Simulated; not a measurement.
# The self-interstitial K_i (4-fold void) in K4BeP2 (R-3m) at charge −1, part 2 of 2

How does the lattice of K4BeP2 (R-3m) respond to K_i (4-fold void) at charge −1, and which states lie at the filling edge? The model is a cell of 56 host atoms with 1 K put in.

Plane-wave PAW DFT, PBEsol; relaxation and single points of a defect supercell at fixed charge in a uniform background.

So far: Set-up; Relaxation, PBEsol.

## 3. Levels and charges at this geometry

Level of this step: plane-wave PAW DFT, PBEsol; single point of a charged defect supercell on the structure relaxed with PBEsol.

This run also reports how far each state near the gap is spread.

qm1.point/input.yaml reads:

```yaml
crystal:
  checkpoint: "../qm1.relax.run"
  host: checkpoint
total_charge: -1
basis:
  ecutwfc: 420
  xc_grid: 2
hamiltonian:
  xc: pbesol
kpoints:
  mp_grid: { grid: [1, 1, 1] }
scf:
  occupations: { method: fixed }
  max_iter: 60
output:
  forces: true
  eigenvalues: true
  charged_corrections:
    epsilon: [4.12, 4.12, 5.0]
    static_epsilon: [7.22, 7.22, 11.03]
    defect_position: [0.219634, 0.280366, 0.25]
  eigenstates: { localisation: true }
  populations: true
  band_densities: [{ bands: [v1, v1] }, { bands: [c1, c1] }]
  write_density: true
  write_potential: true
  volumetric_format: npy
  elf: true
checkpoint:
  read: "../qm1.relax.run"
  write: "../qm1.point.run"
  compress: false
  write_wavefunctions: false
  write_every: 100000
```

The run is started by

```
> dft run input.yaml --threads 4 --pin off --max-ram 6594MiB --backend cpu --events-out ev --progress --plain --runs-dir out
```

Numbers of over 12 decimals in the logs are rounded to 6 here.

The log of the run:

```text
[...]
Warning: checkpoint.read: basis.fft_grid_basis: the saved state records [[1, 0, -1], [0, 1, -1], [0, 0, 1]]; without it this run's FFT boxes would lie on [[1, -1, 0], [0, 1, 0], [0, -1, 1]]; [...]
crystal.checkpoint: the structure is that of <dir>, a `relax` run, at its step 5: its result, under pbesol at a charge of -1 e; 57 atoms read, 0 with a starting moment; crystal.structure_sha256 for this input is
[...]
Crystal: 57 atoms, lattice volume = 1751.608 Å³
Basis set: ecut = 420 eV, 34279 PW (Γ), FFT grids on a1−a3, a2−a3, a3, exchange–correlation on 150×150×240 points (8 copies of the dense FFT grid, shifted against one another)
Bands: 254, of which v1, the nominal top of the filled ones, is band 197 counted from 1 (196 counted from 0)
Symmetry: 1 space group operations
[...]
k-points: 1
[...]
Stability of the state it starts from, as read at its close in the unpolarized treatment: not read negative (Ritz values of 1 − χ₀K, real part plus size of imaginary part, from 1.0 to 1.2, by its mixing steps under no symmetry)
[...]
SCF iter   1: F=—  HF=-62606.490173 eV  |F-HF|=—  |Δ(HF+E_count)|=         —  Δρ=3.54e-7  dr2=6.38e-9  ethr=5.11e-12  ⟨swp⟩=3.0  Hψ=616  notcnv=0
[...]
SCF iter   2: F=-62606.490173 eV  HF=-62606.490173 eV  |F-HF|=9.75e-10  |Δ(HF+E_count)|=   1.06e-9  Δρ=2.02e-7  dr2=2.95e-9  ethr=1.62e-12  ⟨swp⟩=9.0  Hψ=1147  notcnv=0
SCF 1 converged in 2 iterations: F = -62606.490173 eV  dr2 = 2.95e-9
[...]
SCF converged after 2 iterations
Free energy (F): -62606.490173 eV
[...]
Internal energy: -62606.490173 eV  (E = F + TS)
E sigma→0 (E₀):  -62606.490173 eV
Fermi energy:    4.640815 eV
[...]
--- Forces (eV/Å), atoms counted from 1 ---
  atom   1  K     -0.00064421     0.00066395    -0.00236310
  atom   2  K     -0.00021055    -0.00077457     0.00154772
  [... 7 atoms left out ...]
  atom  10  K     -0.00065137    -0.00186791     0.00051367
  atom  11  K     -0.00017288     0.00129053     0.00001342
  [... 1 atom left out ...]
  atom  13  P      0.00095147     0.00011603     0.00074652
  [... 4 atoms left out ...]
  atom  18  K      0.00071738     0.00003647     0.00090919
  [... 2 atoms left out ...]
  atom  21  P      0.00059051    -0.00043849     0.00015637
  [... 9 atoms left out ...]
  atom  31  K      0.00172956     0.00142483    -0.00084691
  [... 2 atoms left out ...]
  atom  34  P     -0.00062251     0.00020123     0.00097735
  [... 22 atoms left out ...]
  atom  57  K      0.00201299    -0.00006561     0.00019046
  max |Σ_I F_I| component: 3.07e-6 eV/Å
[...]
F Makov-Payne    = n/a  (the rows are of the electrons' constant alone; dft place-levels tells what screens the charge)
[...]
--- Band table (eV) ---
[...]
--- Löwdin populations: 57 sites ---
  site symbol       q [e]
     0      K      8.3988
     1      K      8.3991
  [... 7 atoms left out ...]
     9      K      8.3763
    10      K      8.3762
  [... 1 atom left out ...]
    12      P      6.5877
  [... 4 atoms left out ...]
    17      K      8.3762
  [... 2 atoms left out ...]
    20      P      6.5876
  [... 9 atoms left out ...]
    30      K      8.3763
  [... 2 atoms left out ...]
    33      P      6.5878
  [... 22 atoms left out ...]
    56      K      8.3113
  spilling = 0.015131 (of n_electrons = 394.000000)
--- Band densities, each state counted as filled ---
  window                                       electrons  max residual (eV)  cut levels
  bands: [v1, v1]                               2.000000             1.7e-9           0
  bands: [c1, c1]                               2.000000             2.2e-5           0
```

The job ended after 9 s (4 threads of Arm Neoverse V2, shared host; peak memory 1.6 GiB; 33 s of CPU time).

States next to the filling edge at the first k-point, on the run's own zero (eigenstates.tsv). The participation number counts the atoms that a state is spread over, of 57; bands count from 0.

| spin | band | energy (eV) | occupation | participation | largest share on | share |
| --- | --- | --- | --- | --- | --- | --- |
| both | 191 | 3.536 | 2.00 | 15.5 | P6 | 0.13 |
| both | 192 | 3.557 | 2.00 | 20.7 | P6 | 0.09 |
| both | 193 | 3.557 | 2.00 | 20.7 | P7 | 0.09 |
| both | 194 | 3.577 | 2.00 | 19.6 | P20 | 0.07 |
| both | 195 | 3.596 | 2.00 | 19.2 | P14 | 0.07 |
| both | 196 | 4.641 | 2.00 | 50.6 | K51 | 0.03 |
| both | 197 | 5.387 | 0.00 | 38.4 | K57 | 0.06 |
| both | 198 | 5.443 | 0.00 | 41.8 | K9 | 0.04 |
| both | 199 | 5.444 | 0.00 | 41.8 | K29 | 0.04 |
| both | 200 | 5.533 | 0.00 | 44.9 | K50 | 0.05 |
| both | 201 | 5.762 | 0.00 | 38.0 | K36 | 0.05 |

Under PBEsol at the zone centre alone, the highest filled state is spread over 51 of 57 atoms, and the lowest empty one, 0.75 eV above it, is spread over 38 of 57 atoms.

Valence electrons by atom (Löwdin), nearest atoms first, with the excess over far atoms of the same element, which can also hold differences between inequivalent host sites (the log counts sites from 0):

| atom | distance from the centre (Å) | electrons | excess |
| --- | --- | --- | --- |
| K57 | 0.32 | 8.311 | -0.075 |
| K18 | 3.26 | 8.376 | -0.010 |
| K31 | 3.27 | 8.376 | -0.010 |
| P21 | 3.47 | 6.588 | -0.008 |
| P34 | 3.47 | 6.588 | -0.007 |
| K1 | 3.53 | 8.399 | 0.013 |
| K2 | 3.53 | 8.399 | 0.013 |
| K10 | 3.54 | 8.376 | -0.010 |

Smooth density of the highest filled band in the ac plane at fractional y = 0.280, through the centre, with atoms of K within 0.45 Å of it.

Values in units of 1e-3 Å⁻³, 13 rows by 16 columns, each cell a mean:
```
1.1 0.8 1.0 1.4 2.0 1.9 0.8 0.5 0.8 0.6 0.9 1.3 1.9 1.8 0.7 0.5
1.1 1.8 1.8 1.1 0.8 1.7 2.0 0.9 0.9 1.5 1.5 1.0 0.8 1.6 2.0 1.0
1.4 1.8 2.5 2.6 1.6 1.8 1.3 2.0 1.3 1.6 2.3 2.4 1.5 1.5 1.2 2.1
1.7 0.8 1.8 2.8 2.8 1.7 0.5 1.6 1.7 0.8 1.8 2.6 2.5 1.6 0.6 1.6
1.7 1.3 0.3 1.5 2.5 2.3 1.3 0.9 1.7 1.3 0.3 1.5 2.2 2.0 1.2 0.8
0.4 1.4 1.6 0.9 1.5 1.7 1.5 0.6 0.5 1.4 1.6 0.9 1.3 1.5 1.3 0.6
0.5 0.5 1.4 1.8 1.7 1.3 0.7 0.9 0.6 0.5 1.3 1.9 1.9 1.2 0.6 0.8
0.9 0.9 1.1 1.1 0.7 1.4 1.2 0.5 1.1 1.3 1.1 0.7 1.2 2.1 1.3 0.6
1.2 1.2 0.7 1.3 1.0 1.8 1.2 1.5 1.3 1.9 2.2 1.9 1.2 1.8 2.0 1.7
1.7 1.5 0.9 1.6 1.3 1.2 0.5 1.6 1.5 1.5 2.4 2.8 2.4 1.2 0.6 2.1
1.7 0.7 1.2 1.2 1.0 0.9 1.2 1.4 1.9 0.7 0.9 2.3 2.8 2.3 1.2 1.3
1.0 1.2 0.5 1.2 1.4 1.0 1.0 0.6 1.1 1.7 0.7 0.7 1.9 2.1 1.6 0.7
0.4 0.7 1.5 1.6 1.6 1.2 1.0 0.7 0.3 0.7 1.7 1.6 1.4 1.3 1.2 1.0
```
Columns run along a (17.8 Å), rows up along c (17.8 Å). Atoms in or near the plane, at fractional coordinates: K at (0.32, 0.32), K at (0.31, 0.81), K at (0.80, 0.31), K at (0.81, 0.81), K at (0.25, 0.25).

Smooth density of the lowest empty band in the ac plane at fractional y = 0.280, through the centre, with atoms of K within 0.45 Å of it.

Ten steps, logarithmic in the rise over the least value, from '0' (0.00 × 1e-3 Å⁻³) to '9' (9.85 × 1e-3 Å⁻³), each cell a mean:
```
56665323456655321233321002222100000000135424
24666653224555543211111123443210000000013553
21456666532123344332223344555432011210000133
00145666655311221222222345556654315654200000
00124566666531344200111123456666543576320000
00012456666653244210000001245666665423300000
00000245666665421200000001112456666654210000
00000013566666543100000000244234566665542100
12222101346666654310000000024531345666554322
22344443213566665431000000000232023455554332
00134566543135666653102210000000001234443210
23211356665421345665421121000000000123332001
55665323566654212455553210000000000012222024
67777764235543332113555543100000000012222114
57888887653222532321246665543210222312333203
36788877776532576233114566665543234442244421
22578763566776424314431256666665542222035554
53246775799767652245554214566666665542124566
66523677679975776324666542245666666665421456
66654246776774577642356664213455666666653135
45666532567776678875324555420023455566666531
22466655324677888887641244431000123445566664
64235666653245678877653013332000000112345666
66542356666531245666553101221100000000112456
```
Columns run along a (17.8 Å), rows up along c (17.8 Å). Atoms in or near the plane, at fractional coordinates: K at (0.32, 0.32), K at (0.31, 0.81), K at (0.80, 0.31), K at (0.81, 0.81), K at (0.25, 0.25).

Electrostatic potential energy in the ac plane at fractional y = 0.280, through the centre, with atoms of K within 0.45 Å of it. With pseudopotentials it is smooth inside the atoms' cores, unlike the true potential.

Ten even steps from '0' (-27 eV) to '9' (7 eV), each cell a mean:
```
99999999999999999888999999999999999999988889
89999999988889999998889999999998888999998878
88999999987435899999888999999998743579999988
99999999998500148999999999999999850004799999
99999999999862001689999999999999986200168999
99999999999998621278999999999999999863237899
99888899999999987778999988889999999999877899
99987668999999999999999998767899999999999999
99998766789999999999999999876678999999999999
99999987788999999999999999998778899999999999
99999999988999999999999999999988899999999999
99999999999999998889999999999999999999889999
99999999998999999888899999999999999999988899
99999999998778899988788999999998788999998888
99999999998621378999888899999998622579999999
99998888899851003799999999999999840014899999
99999863357887300278999999999999986200278999
99999985000478875457899999999999999863247899
99889998620016899888899988889999999998878899
99887889985212689999999998767899999999999999
99987668899876789999999999876578999999999999
99999877889999889999999999998777899999999999
99999998889999999999999999999988899999999999
99999999999999999999999999999999999999888999
```
Columns run along a (17.8 Å; values clipped at the 3rd and 97th percentile), rows up along c (17.8 Å). Atoms in or near the plane, at fractional coordinates: K at (0.32, 0.32), K at (0.31, 0.81), K at (0.80, 0.31), K at (0.81, 0.81), K at (0.25, 0.25).

## 4. A twin run

The same structure is run with another model, to see what that does to the forces and levels; the change is named below.

qm1.try0/input.yaml reads:

```yaml
crystal:
  lattice:
    - [5.50872573, 3.18046431, 16.66265019]
    - [-5.50872573, 3.18046431, 16.66265019]
    - [0.0, -6.36092853, 16.66265021]
  atoms:
    - { symbol: K, position: [0.32008197, 0.31972767, 0.32113702] }
    - { symbol: K, position: [0.17931106, 0.17938012, 0.180246] }
[... 7 atom lines left out ...]
    - { symbol: K, position: [0.40161971, 0.40173918, 0.87778328] }
    - { symbol: K, position: [0.0975914, 0.09742938, 0.62350628] }
[... 1 atom line left out ...]
    - { symbol: P, position: [0.45112485, 0.45158089, 0.97160743] }
    - { symbol: P, position: [0.04745045, 0.04805049, 0.52987217] }
[... 3 atom lines left out ...]
    - { symbol: K, position: [0.0971792, 0.62276226, 0.0984375] }
[... 2 atom lines left out ...]
    - { symbol: P, position: [0.04743473, 0.529044, 0.04869831] }
[... 9 atom lines left out ...]
    - { symbol: K, position: [0.87639066, 0.40200198, 0.40292526] }
    - { symbol: K, position: [0.62199873, 0.09751035, 0.09877628] }
[... 1 atom line left out ...]
    - { symbol: P, position: [0.97043353, 0.45153545, 0.45252926] }
[... 22 atom lines left out ...]
    - { symbol: K, position: [0.24874825, 0.25056002, 0.25068309] }
  host:
    repeats: [2, 2, 2]
    atoms:
      - { symbol: K, position: [0.62286091, 0.62286091, 0.62286091] }
      - { symbol: K, position: [0.37713909, 0.37713909, 0.37713909] }
      - { symbol: K, position: [0.79135407, 0.79135407, 0.79135407] }
      - { symbol: K, position: [0.20864593, 0.20864593, 0.20864593] }
      - { symbol: Be, position: [0.0, 0.0, 0.0] }
      - { symbol: P, position: [0.92044641, 0.92044641, 0.92044641] }
      - { symbol: P, position: [0.07955359, 0.07955359, 0.07955359] }
total_charge: -1
basis:
  ecutwfc: 420
  xc_grid: 2
hamiltonian:
  xc: lda
kpoints:
  mp_grid: { grid: [1, 1, 1], shift: [0.0, 0.0, 0.0] }
scf:
  occupations: { method: cold, width: 0.01 }
  max_iter: 60
output:
  forces: true
  eigenvalues: true
  charged_corrections:
    epsilon: [4.12, 4.12, 5.0]
    static_epsilon: [7.22, 7.22, 11.03]
    defect_position: [0.219634, 0.280366, 0.25]
```

The log of the run:

```text
[...]
Crystal: 57 atoms, lattice volume = 1751.608 Å³
Basis set: ecut = 420 eV, 34279 PW (Γ), FFT grids on a1−a3, a2−a3, a3, exchange–correlation on 150×150×240 points (8 copies of the dense FFT grid, shifted against one another)
Bands: 254, of which v1, the nominal top of the filled ones, is band 197 counted from 1 (196 counted from 0)
Symmetry: 1 space group operations
[...]
k-points: 1
[...]
SCF iter   1: F=—  HF=-61714.377703 eV  |F-HF|=—  |Δ(HF+E_count)|=         —  Δρ=6.15e-3  dr2=8.56e-1  ethr=1.77e-3  ⟨swp⟩=11.0  Hψ=1388  notcnv=0  defer=14
[...]
SCF iter   3: F=—  HF=-61714.122382 eV  |F-HF|=—  |Δ(HF+E_count)|=   2.95e-2  S|Δr|=    0.00e0  Δρ=1.08e-3  dr2=2.06e-1  ethr=5.12e-5  ⟨swp⟩=3.0  Hψ=343  notcnv=0  defer=27
automatic band count: iteration 3 solves 228 bands in place of 254: the levels show a gap, and the empty bands left out lie too high to hold charge; the band table lists the bands solved (type scf.n_extra_bands for more)
SCF iter   4: F=—  HF=-61714.100123 eV  |F-HF|=—  |Δ(HF+E_count)|=   2.23e-2  S|Δr|=    0.00e0  Δρ=4.66e-4  dr2=1.10e-2  ethr=5.12e-5  ⟨swp⟩=4.0  Hψ=250  notcnv=0  defer=27
[...]
SCF iter  11: F=-61714.101332 eV  HF=-61714.101332 eV  |F-HF|=1.20e-8  |Δ(HF+E_count)|=   3.82e-9  S|Δr|=    0.00e0  Δρ=7.33e-7  dr2=2.77e-8  ethr=2.54e-11  ⟨swp⟩=15.0  Hψ=977  notcnv=0
SCF 1 converged in 11 iterations: F = -61714.101332 eV  dr2 = 2.77e-8
[...]
SCF converged after 11 iterations
Stability not checked: this state was not tested for a lower state beside it, because cold or Methfessel-Paxton smearing, or corrected tetrahedra, fill the levels in a way that the test cannot read (fill_not_monotonic; see scf.lower_state_search)
Free energy (F): -61714.101332 eV
[...]
Internal energy: -61714.101332 eV  (E = F + TS)
E sigma→0 (E₀):  -61714.101332 eV
Fermi energy:    4.778259 eV
Step filling:    the computed levels leave a gap of 0.8070 eV = 80.7 smearing widths at the electron count; against every level under it full and every level over it empty, smearing changes F+E_penalty+E_count by +0.00e0 meV and its σ→0 estimate by +0.00e0 meV
[...]
--- Forces (eV/Å), atoms counted from 1 ---
  atom   1  K     -0.00066805     0.00064568    -0.03307294
  atom   2  K     -0.00026256    -0.00069419     0.03235033
  [... 7 atoms left out ...]
  atom  10  K     -0.00061574    -0.01737673     0.01217454
  atom  11  K     -0.00022501     0.01689628    -0.01172068
  [... 1 atom left out ...]
  atom  13  P      0.00103548     0.00278659     0.10329525
  [... 4 atoms left out ...]
  atom  18  K      0.01442574    -0.00778804    -0.01076106
  [... 2 atoms left out ...]
  atom  21  P     -0.00149634     0.00090369    -0.10247034
  [... 9 atoms left out ...]
  atom  31  K      0.01532607     0.00911746     0.01080786
  [... 2 atoms left out ...]
  atom  34  P     -0.00266095    -0.00111736     0.10342141
  [... 22 atoms left out ...]
  atom  57  K      0.00100968    -0.00005394     0.00047980
  max |Σ_I F_I| component: 4.18e-6 eV/Å
[...]
--- Band table (eV) ---
[...]
```

Elapsed: 13 s, on 4 threads; peak memory 1.5 GiB.

The change under test: kpoints.mp_grid.shift = [0.0, 0.0, 0.0], scf.occupations.method = "cold" (was "fixed"), scf.occupations.width = 0.01 and hamiltonian.xc = "lda" (was "pbesol"). Keys that steer the run, such as step limits, occupations and the start, can differ too, as the input shows.

With another functional, other potentials or another cell content the total energies don't compare. The largest force component is 0.108 eV/Å, against 0.007 at the end of the first run.

## 5. One more run at this charge

The same structure is run with another model, to see what that does to the forces and levels; the change is named below.

qm1.try2/input.yaml, as its differences from qm1.try0/input.yaml of step 4:

```diff
@@ -40,7 +40,8 @@
 hamiltonian:
-  xc: lda
+  xc: pbesol
+  pseudopotentials: { kind: paw, source: jth }
 kpoints:
-  mp_grid: { grid: [1, 1, 1], shift: [0.0, 0.0, 0.0] }
+  mp_grid: { grid: [1, 1, 1] }
 scf:
-  occupations: { method: cold, width: 0.01 }
+  occupations: { method: fixed }
   max_iter: 60
@@ -53 +54,2 @@
     defect_position: [0.219634, 0.280366, 0.25]
+accuracy: low
```

The log of the run:

```text
Error: inconsistent input (hamiltonian.pseudopotentials.source, hamiltonian.xc, hamiltonian.pseudopotentials.xc_functional): this build's library has no table of `source: jth` for `kind: paw` and the PBEsol files: it has one for `kind: paw` and the PBE files, [...]
```

Run time: 0.01 s. Hardware: 4 threads; peak memory 0.13 GiB.

The input was rejected at the start.

The program's message: “Error: inconsistent input (hamiltonian.pseudopotentials.source, hamiltonian.xc, hamiltonian.pseudopotentials.xc_functional): this build's library has no table of `source: jth` for `kind: paw` and the …”

What was changed: hamiltonian.pseudopotentials = {"kind": "paw", "source": "jth"} and accuracy = "low".

From the caveats of place-levels on the PBEsol run of this state at the zone centre alone, each cut to its opening words:

- charge −1: how wide its charge is, is not read beside other atoms or cores, and a band state would take no correction
- charge −1: its only k-point is the zone centre, where a defect's energies can be off by tenths of an eV or more
- charge −1: a band-filling correction moves a carrier to the host's band edge, which changes its energy by -0.046 eV
- charge −1: its alignment with the host at atomic sites is doubtful: the mean over the far sites moves by -0.0687 eV from their farther parts to their nearer, more than [...]
- charge −1: its displacements don't fall off away from the defect: farther atoms stand 0.093 Å off the host's places

## 6. Summary of results

```json
{
 "charge": "−1",
 "total moment": "none, the run has no spin polarisation",
 "energy gained in the first finished relaxation of this state as set up": "1.44 eV, from the start as set up",
 "largest displacement from the places given at the start": "0.45 Å",
 "neighbours of K57": "K 3.52, K 3.52, K 3.52, K 3.53, K 3.53, K 3.53, K 3.53, K 3.53 Å",
 "highest filled state at the first k-point": "spread over 51 of 57 atoms",
 "lowest empty state at the first k-point": "0.75 eV above it, spread over 38 of 57 atoms"
}
```

In words: At charge −1 the cell relaxes by 1.44 eV from its start (a figure that depends in part on that start) in its first finished relaxation; after the last one (PBEsol) atoms stand up to 0.45 Å from the places given at the start; at the first k-point the highest filled state is spread over 51 of 57 atoms and the lowest empty one lies 0.75 eV above it. place-levels (PBEsol) holds charge −1 at 0 μB, and puts (0/−1) at 1.20 eV (with band filling) above the valence top, with a gap of 1.14 eV. The energy fell by 1.443 eV from the randomly displaced start; against the sites as typed, K1 ends farthest off, by 0.45 Å, once the mean shift is taken out. Under PBEsol at the zone centre alone, the place-levels run that reads this state adds a band-filling term of -0.05 eV, which it does where it finds carriers beyond a band edge of the host. What this leaves open: sampling at the zone centre alone can move energies of charged and open-shell states by tenths of an eV or more in cells of this size; PBEsol makes the gap too small and tends to spread out bound carriers.

[Logs are printed without paths, hosts, clocks, repeated set-up lines and the standing remarks that a program may print on its own settings, such as how far it seeks lower states.]

[Hosts, paths, dates, database ids (printed as entryN), source tags and the programs' standing remarks are cut or masked in the printed files.]

[A defect's name tells the site on which it was built; relaxed atoms can leave that site.]

[For some hosts the program warned that the k-mesh of the response run may be too coarse for force constants and the static dielectric constant; such warnings are not shown here.]
